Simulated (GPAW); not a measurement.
The N K edge of atom 2 in RuN (F-43m), with 4 Ru at 1.98 Å (tetrahedral, site symmetry -43m), was computed in 2 ways: excited-electron core hole (neutral cell) and no core hole. Program and functional: GPAW, LDA, Gaussian full width 0.9 eV up to 4 eV, rising linearly to 3.5 eV at 25 eV; cells of 2 and 12 atoms (the run without a hole in the smaller).

Each run is counted from its own lowest empty level or Fermi level and scaled to a mean of 1 over its first 20 eV.

```csv
E (eV),run 1,run 2
-2.0,0.00,0.00
-1.4,0.00,0.00
-0.8,0.04,0.04
-0.2,0.58,0.39
0.4,1.56,0.68
1.0,2.72,1.32
1.6,3.58,1.99
2.2,3.10,3.25
2.8,1.97,3.45
3.4,1.34,2.49
4.0,0.98,2.05
4.6,0.37,0.76
5.2,0.24,0.38
5.8,0.32,0.38
6.4,0.41,0.31
7.0,0.46,0.45
7.6,0.60,0.49
8.2,0.97,0.60
8.8,1.39,1.02
9.4,1.37,1.30
10.0,1.03,1.13
10.6,0.85,0.90
11.2,0.91,0.87
11.8,1.07,0.99
12.4,1.13,1.12
13.0,1.05,1.12
13.6,0.94,1.04
14.2,0.87,0.97
14.8,0.78,0.90
15.4,0.62,0.76
16.0,0.44,0.56
16.6,0.32,0.38
17.2,0.27,0.28
17.8,0.28,0.25
18.4,0.32,0.27
19.0,0.37,0.30
19.6,0.45,0.35
20.2,0.54,0.41
20.8,0.66,0.50
21.4,0.78,0.61
22.0,0.87,0.70
22.6,0.91,0.76
23.2,0.89,0.78
23.8,0.86,0.76
24.4,0.83,0.74
25.0,0.81,0.73
25.6,0.80,0.72
26.2,0.77,0.71
26.8,0.73,0.69
27.4,0.66,0.64
28.0,0.59,0.58
28.6,0.55,0.52
29.2,0.53,0.49
29.8,0.55,0.48
30.4,0.59,0.50
31.0,0.63,0.53
31.6,0.68,0.57
```

Which run is which?

Run 1: excited-electron core hole (neutral cell) (area from −2 to 6 eV 10.1, main maxima 1.7 eV (3.60), 9.1 eV (1.45), 12.3 eV (1.13) and 22.7 eV (0.91)). Run 2: no core hole (area from −2 to 6 eV 10.3, main maxima 2.5 eV (3.68), 9.4 eV (1.30), 12.7 eV (1.14) and 23.2 eV (0.78)). With each curve scaled to its own mean, the area from −2 to 6 eV with the hole is 10.1 against 10.3, and the centre of weight from −1 to 20 eV moves by -0.3 eV (first and strongest maxima below 20 eV: 2.5 eV (3.68), 9.4 eV (1.30) and 12.7 eV (1.14) without the hole, 1.7 eV (3.60), 9.1 eV (1.45) and 12.3 eV (1.13) with it); the shape changes all the same, by 43 % r.m.s.

Run times and hardware (GPAW, LDA, RuN, cutoff 500 eV), all on 2 MPI ranks of Arm Neoverse V2, shared host:

| run | atoms | k-mesh | spectrum's k-mesh | empty bands | core hole | wall time |
| --- | --- | --- | --- | --- | --- | --- |
| SCF | 2 | 9×9×9 | – | – | – | 5.8 s |
| core-level spectrum | 2 | 13×13×13 | 8×8×8 | 23 | – | 19 s |
| core-level spectrum | 12 | 3×4×4 | 4×5×5 | 118 | XCH | 6.5 min |

[Banner, clock and machine lines of the logs are left out without a mark of their own.]

[Logs are printed without paths, hosts, clocks, repeated set-up lines and the standing remarks that a program may print on its own settings, such as how far it seeks lower states.]

[Hosts, paths, dates, database ids (printed as entryN), source tags and the programs' standing remarks are cut or masked in the printed files.]

[Lists of maxima count a maximum above −3 eV only where it reaches 4 % of the highest in the window and stands out from its surroundings by 2 % of it (1.5 % where it reaches 55 %); shoulders and weaker maxima are passed over, and of the rest the first, up to two pre-edge ones and the few strongest are named.]
